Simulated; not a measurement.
# Angle-resolved view of bilayer T-SnO2, part 3 of 3

How far below the vacuum do the levels of bilayer T-SnO2 lie, and where along the normal do they sit? Spin–orbit coupling is left out of the bands unless a step names it.

DFT, LDA, plane-wave PAW, default files, scalar-relativistic (the session's first sound run).

So far, gap on the k-mesh (eV): step 2 (the crystal that the slab is cut from) 1.96.

## 4. Layer-resolved bands, DOS and potential (continued)

Shapes are the site's partial DOS without matrix elements, which overweights lines from ligand s bands. Emission peaks, by row:

```
          line  energy (eV)  height (%)
           O K       -6.608       13.88
           O K       -3.508        38.8
           O K       -2.608        30.9
           O K       -1.458       52.92
           O K      -0.6576         100
O K, E along x       -6.608       19.59
O K, E along x       -3.458       46.01
O K, E along x       -2.558        36.3
O K, E along x       -1.458       50.93
O K, E along x      -0.7576       84.97
O K, E along y       -6.608       19.59
O K, E along y       -3.458       46.01
O K, E along y       -2.558        36.3
O K, E along y       -1.458       50.93
O K, E along y      -0.7576       84.97
O K, E along z       -3.908       26.85
O K, E along z       -1.458        56.9
O K, E along z      -0.4576       166.9
```

Recipe: projected DOS times atomic cross section and asymmetry factor (linear light, 30° from the polarisation), occupied states only, Fermi edge at 300 K, a Lorentzian width of 0.2 eV growing by 0.05 eV per eV of binding energy, and a resolution of 0.45 eV. Each atom is damped by exp[−depth/(λ cos θ)], θ = 30° from the normal, λ from the universal curve. Curves are cut 10 eV under the photon energy, above any shell that the free atom's threshold puts out of reach, or at the lower edge of the window: 22.5 eV at 40.8 eV, 22.5 eV at 900 eV, 22.5 eV at 1486.7 eV and 22.5 eV at 5950 eV. Matrix elements of the solid and inelastic losses aren't modelled, nor non-dipole terms, which matter above 3 keV.

How the area divides among the shells (%):

```
shell  40.8 eV  900 eV  1486.7 eV  5950 eV
 O 2s      7.0    10.1        9.7     13.6
 O 2p     65.2     2.0        1.1      0.3
Sn 5s      0.2     1.2        1.7      8.8
Sn 5p      0.4     1.0        1.4      4.5
Sn 4d     27.1    85.7       86.1     72.7
```

Regions along c: top from 13.1 to 18.9 Å, middle from 9.4 to 13.1 Å.

States with weight above 0.08 nearest the zero at K of the zone, within the window kept, -6.9 to 5.2 eV (levels that the program groups as degenerate share a row):

```
E (eV)  weight, total  weight, top  weight, middle
 -3.98           1.00         0.39            0.23
 -3.96           1.00         0.22            0.55
 -3.85           1.00         0.23            0.53
 -3.81           1.00         0.41            0.17
 -2.94           1.00         0.28            0.44
 -2.81           1.00         0.27            0.45
 -0.64           1.00         0.24            0.52
 -0.39           1.00         0.37            0.26
 -0.31           1.00         0.36            0.27
 -0.04           1.00         0.22            0.55
```

States with weight above 0.08 nearest the zero at Γ of the zone, within the window kept, -6.9 to 5.2 eV (levels that the program groups as degenerate share a row):

| E (eV) | weight, total | weight, top | weight, middle |
| --- | --- | --- | --- |
| -3.72 | 1.00 | 0.30 | 0.40 |
| -3.40 | 1.00 | 0.34 | 0.31 |
| -1.60 | 2.00 | 0.51 | 0.97 |
| -1.56 | 2.00 | 0.58 | 0.84 |
| -1.24 | 1.00 | 0.31 | 0.38 |
| -1.13 | 2.00 | 0.63 | 0.73 |
| -1.09 | 2.00 | 0.56 | 0.86 |
| -0.64 | 1.00 | 0.32 | 0.35 |
| 2.03 | 1.00 | 0.32 | 0.35 |
| 2.63 | 1.00 | 0.31 | 0.37 |

States with weight above 0.08 nearest the zero at M of the zone, within the window kept, -6.9 to 5.2 eV (levels that the program groups as degenerate share a row):

| E (eV) | weight, total | weight, top | weight, middle |
| --- | --- | --- | --- |
| -4.59 | 1.00 | 0.30 | 0.40 |
| -4.43 | 1.00 | 0.31 | 0.38 |
| -3.46 | 1.00 | 0.30 | 0.39 |
| -3.42 | 1.00 | 0.31 | 0.38 |
| -1.54 | 1.00 | 0.26 | 0.47 |
| -1.19 | 1.00 | 0.34 | 0.31 |
| -0.67 | 1.00 | 0.28 | 0.44 |
| -0.61 | 1.00 | 0.27 | 0.45 |
| -0.57 | 1.00 | 0.35 | 0.29 |
| -0.15 | 1.00 | 0.27 | 0.45 |

The largest force component on a free atom is 0.074 eV/Å. The relaxation held a dispersion term that this run leaves out, so the two needn't agree; the term doesn't enter the levels.

## 5. With r²SCAN

This step: DFT, r2SCAN, plane-wave PAW, default files, scalar-relativistic.

The run is repeated with r²SCAN on the same cell, to see how much the levels hang on the functional.

Input file input.yaml:

```yaml
crystal:
  lattice:
    - [3.2305756169, -3.0e-10, 0.0]
    - [-1.6152878082, 2.7977605532, 0.0]
    - [0.0, 0.0, 22.4268848511]
  atoms:
    - { symbol: O, position: [0.6666666667, 0.3333333333, 0.6503250425] }
    - { symbol: Sn, position: [0.0, 0.0, 0.6075331742] }
    - { symbol: O, position: [0.3333333333, 0.6666666667, 0.5648168814] }
    - { symbol: O, position: [0.3333333333, 0.6666666667, 0.4351831186] }
    - { symbol: Sn, position: [0.0, 0.0, 0.3924668258] }
    - { symbol: O, position: [0.6666666667, 0.3333333333, 0.3496749575] }
kpoints:
  mp_grid: { grid: [12, 12, 1] }
scf:
  occupations: { method: fermi_dirac, width: 0.02 }
  n_extra_bands: 8
hamiltonian:
  xc: r2scan
  pseudopotentials: { kind: paw }
output:
  forces: true
  write_potential: true
  volumetric_format: []
  eigenstates:
    kpoints:
      - [0.33333333, 0.33333333, 0.0]
      - [0.31666667, 0.31666667, 0.0]
      - [0.3, 0.3, 0.0]
      - [0.28333333, 0.28333333, 0.0]
      - [0.26666667, 0.26666667, 0.0]
      - [0.25, 0.25, 0.0]
      # [... 40 more points ...]
      - [0.36666667, 0.26666667, 0.0]
      - [0.35, 0.3, 0.0]
    e_range: [-8.0, 6.0]
    unfold:
      supercell_matrix: [[1, 0, 0], [0, 1, 0], [0, 0, 1]]
      layers: { axis: 3, edges: [0.156063, 0.41721, 0.58279, 0.583236, 0.843937] }
```

On the command line:

```
dft run input.yaml --threads 2 --pin off --max-ram 4096MiB --backend cpu --events-out ev --progress --plain --runs-dir out
```

Numbers of over 12 decimals in the logs are rounded to 6 here.

Output:

```text
[...]
Crystal: 6 atoms, lattice volume = 202.703 Å³
Basis set: ecut = 500 eV, 5103 PW (Γ), exchange–correlation on 96×96×720 points (64 copies of the dense FFT grid, shifted against one another)
Bands: 34, of which v1, the nominal top of the filled ones, is band 26 counted from 1 (25 counted from 0)
Symmetry: 12 space group operations
[...]
k-points: 19 of 144 (time reversal used)
[...]
SCF iter   1: F=—  HF=-14350.801203 eV  |F-HF|=—  |Δ(HF+E_count)|=         —  Δρ=6.33e-3  dr2=6.55e-2  dr2_τ=2.51e-1  ethr=1.77e-3  ⟨swp⟩=9.9  Hψ=3621  notcnv=0  defer=1
[...]
SCF iter   8: F=-14350.920007 eV  HF=-14350.920007 eV  |F-HF|=2.93e-9  |Δ(HF+E_count)|=   1.63e-7  Δρ=3.10e-6  dr2=9.26e-9  dr2_τ=1.42e-9  ethr=1.92e-10  ⟨swp⟩=21.0  Hψ=6038  notcnv=0
SCF 1 converged in 8 iterations: F = -14350.920007 eV  dr2 = 9.26e-9
[...]
SCF converged after 8 iterations
Free energy (F): -14350.920007 eV
[...]
Internal energy: -14350.920007 eV  (E = F + TS)
E sigma→0 (E₀):  -14350.920007 eV
Fermi energy:    -0.867052 eV
[...]
--- Forces (eV/Å), atoms counted from 1 ---
  atom   1  O      0.00000000    -0.00000000     0.18482186
  atom   2  Sn    -0.00000000     0.00000000     0.09005835
  atom   3  O     -0.00000000     0.00000000    -0.07407572
  atom   4  O     -0.00000000     0.00000000     0.07407572
  atom   5  Sn    -0.00000000     0.00000000    -0.09005835
  atom   6  O      0.00000000    -0.00000000    -0.18482186
  max |Σ_I F_I| component: 5.75e-17 eV/Å
--- Band table (eV; the first three rows and the last of 19) ---
  k-point 0: bands = [... 22 lower, -3.3462, -3.3088, -3.3088, -2.8380, 0.4473, 1.0465, 3.8822, 4.2938, ... 4 higher]
  k-point 1: bands = [... 22 lower, -3.2216, -3.1806, -3.0633, -2.6502, 0.8458, 1.3753, 4.0962, 4.5288, ... 4 higher]
  k-point 2: bands = [... 22 lower, -3.0681, -3.0221, -2.9077, -2.4763, 1.7528, 2.1503, 4.5964, 5.0897, ... 4 higher]
  k-point 18: bands = [... 22 lower, -2.8590, -2.6267, -2.5521, -2.2741, 4.7475, 4.7801, 7.5007, 8.2996, ... 4 higher]
```

Wall time 51 s (2 threads of Arm Neoverse V1, shared host); peak memory 0.82 GiB; 1.7 min of CPU time.

Numbers from this step:

| Quantity | Value |
| --- | --- |
| free energy | -14350.9200 eV |
| Fermi energy | -0.8671 eV |
| gap on the k-mesh | 2.685 eV |
| ionisation potential, upper face | 8.308 eV |
| upper vacuum level less the lowest empty level (Kohn–Sham affinity) | 5.623 eV |
| ionisation potential, lower face | 8.308 eV |

A(k,E), total over k along the path and E. Zero: valence-band maximum.

Values in eV⁻¹, 12 rows by 16 columns, each cell a mean:
```
0.0 0.0 0.0 1.1 0.8 0.0 0.0 0.0 0.2 1.8 0.6 0.1 0.0 0.0 0.0 0.0
0.0 0.0 0.0 0.0 1.0 1.2 0.1 0.5 1.6 0.2 0.0 0.0 0.0 0.0 0.0 0.0
0.0 0.0 0.0 0.0 0.0 0.9 1.7 1.3 0.2 0.0 0.0 0.0 0.0 0.0 0.0 0.0
0.0 0.0 0.0 0.0 0.0 0.0 0.1 0.1 0.0 0.0 0.0 0.0 0.0 0.0 0.0 0.0
0.0 0.0 0.0 0.0 0.0 0.0 0.0 0.0 0.0 0.0 0.0 0.0 0.0 0.0 0.0 0.0
2.4 1.8 1.5 1.2 1.1 0.8 0.2 0.5 1.0 1.2 1.1 1.2 1.2 1.4 2.1 2.4
1.4 1.8 2.4 3.7 4.6 5.2 5.8 5.2 3.9 3.4 3.9 3.7 3.9 3.0 1.9 1.4
0.1 1.4 2.0 1.2 1.7 3.8 3.9 4.3 3.6 1.6 1.2 1.0 1.1 1.4 1.7 0.2
1.8 1.1 1.9 2.4 2.8 0.5 0.8 0.4 1.6 3.1 2.2 1.7 1.4 0.4 0.5 1.9
3.8 3.5 2.1 1.6 1.0 1.9 1.3 1.6 1.5 0.6 1.9 1.9 1.6 2.7 3.6 3.7
0.1 0.2 0.2 1.3 1.3 0.1 0.0 0.0 0.3 1.8 0.3 0.5 1.1 0.9 0.2 0.1
0.0 0.5 1.9 0.7 0.0 0.0 0.0 0.0 0.0 0.1 1.7 1.4 0.3 0.2 0.1 0.0
```
Columns: k along the path (Å⁻¹) from 0 to 3.07; rows upwards: E (eV) from -6.33 to 5.47.

Peaks of A(k,E) at the labelled points: for each region the eleven nearest the zero at most, each over 6 % of that point's highest, and the highest may be left out; weight and spread sum the levels within three half widths or 0.3 eV, so near peaks share levels. Peaks of the spectral function, the first 40 of 66 rows:

```csv
point,weight on,E (eV),A (1/eV),weight near the peak,rms spread of levels (eV)
K,total,-3.95,14.02,4,0.073
K,total,-3.83,11.39,4,0.073
K,total,-2.85,7.289,2,0.063
K,total,-2.73,7.295,2,0.063
K,total,-0.63,6.686,2,0.116
K,total,-0.37,8.79,3,0.131
K,total,-0.33,8.843,4,0.209
K,total,-0.03,6.605,2,0.139
K,top,-3.95,4.25,1.253,0.078
K,top,-3.79,3.669,1.253,0.078
K,top,-2.85,2.027,0.552,0.063
K,top,-2.73,2.003,0.552,0.063
K,top,-0.63,1.682,0.613,0.114
K,top,-0.37,3.173,0.975,0.121
K,top,-0.33,3.172,1.201,0.185
K,top,-0.03,1.539,0.588,0.135
K,middle,-3.95,5.478,1.484,0.064
K,middle,-3.83,4.691,1.484,0.064
K,middle,-2.85,3.217,0.891,0.063
K,middle,-2.73,3.271,0.891,0.063
K,middle,-0.63,3.292,0.768,0.11
K,middle,-0.37,2.434,1.044,0.138
K,middle,-0.33,2.489,1.586,0.239
K,middle,-0.03,3.495,0.818,0.131
Γ,total,-3.69,6.488,1,0
Γ,total,-3.37,6.53,1,0
Γ,total,-1.53,22.1,4,0.021
Γ,total,-1.09,24.04,5,0.043
Γ,total,-0.61,6.568,1,0
Γ,total,2.69,6.344,1,0
Γ,total,3.29,6.317,1,0
Γ,top,-3.69,1.976,0.304,0
Γ,top,-3.37,2.263,0.348,0
Γ,top,-1.53,6,1.079,0.021
Γ,top,-1.09,7.26,1.523,0.043
Γ,top,-0.61,2.063,0.315,0
Γ,top,2.69,1.991,0.314,0
Γ,top,3.29,2.013,0.319,0
Γ,middle,-3.69,2.52,0.39,0
Γ,middle,-3.37,1.992,0.302,0
```

From the valence-band maximum. The planar mean, electrostatic potential by z:

```csv
z (Å),"planar mean, electrostatic potential (eV)"
0.0,8.31
0.5,8.31
1.0,8.31
1.5,8.31
2.0,8.31
2.5,8.31
3.0,8.31
3.5,8.31
4.0,8.31
4.5,8.31
5.0,8.31
5.5,8.30
6.0,8.27
6.5,8.11
7.0,7.08
7.5,0.253
8.0,-7.49
8.5,-3.16
9.0,-1.85
9.5,-7.87
10.0,-1.68
10.5,6.42
11.0,7.87
11.5,7.80
12.0,5.69
12.5,-2.99
13.0,-7.63
13.5,-1.28
14.0,-4.35
14.5,-6.80
15.0,1.60
15.5,7.35
16.0,8.15
16.5,8.28
17.0,8.30
17.5,8.31
18.0,8.31
18.5,8.31
19.0,8.31
19.5,8.31
20.0,8.31
20.5,8.31
21.0,8.31
21.5,8.31
22.0,8.31
```

The two runs compared:

| quantity | this run | base run | difference |
| --- | --- | --- | --- |
| ionisation potential, upper face (eV) | 8.3082 | 8.2399 | 0.0683 |
| upper vacuum level less the lowest empty level (Kohn–Sham affinity) (eV) | 5.6229 | 6.2112 | -0.588 |
| gap on the k-mesh (eV) | 2.6852 | 2.0286 | 0.657 |

One result that differs is the gap on the k-mesh, 2.69 eV against 2.03 eV.

## 6. Results

```
ionisation potential          : 8.24 eV
electron affinity (Kohn–Sham) : 6.21 eV
```

What this shows: The valence top of bilayer T-SnO2 lies 8.24 eV below the vacuum and the lowest empty level 6.21 eV. The gap on the path is indirect, from a point between K and Γ to Γ. At 1486.7 eV the valence spectrum has its highest listed peaks within 13 eV at 0.7 eV (mixed, O 2p leading), 4.1 eV (mixed, Sn 5p leading) and 6.6 eV (Sn 5s), and the deeper Sn 4d line at 19.7 eV is higher still (without the spin–orbit splitting that a measurement shows). The shell named is the one with most of the intensity, cross sections included, not always the one with most states there. With r²SCAN, the ionisation potential moves from 8.24 to 8.31 eV. The structure comes from a computed Materials Project entry, not from a measurement. The in-plane lattice is the parent's, not this functional's own, and band edges are sensitive to such strain. Semilocal functionals put filled localised shells such as Sn 4d too near the top of the filled states. Spin–orbit coupling is left out, which matters for the heavy atoms here. The affinity uses the Kohn–Sham gap, which is too small, so the true affinity is lower and the true ionisation potential usually higher.

[Logs are printed without paths, hosts, clocks, repeated set-up lines and the standing remarks that a program may print on its own settings, such as how far it seeks lower states.]

[Hosts, paths, dates, database ids (printed as entryN), source tags and the programs' standing remarks are cut or masked in the printed files.]

[Maps of the electrostatic potential energy from the program leave out the sawtooth potential of an applied field or a dipole correction, so their vacuum need not be flat; work functions include it.]
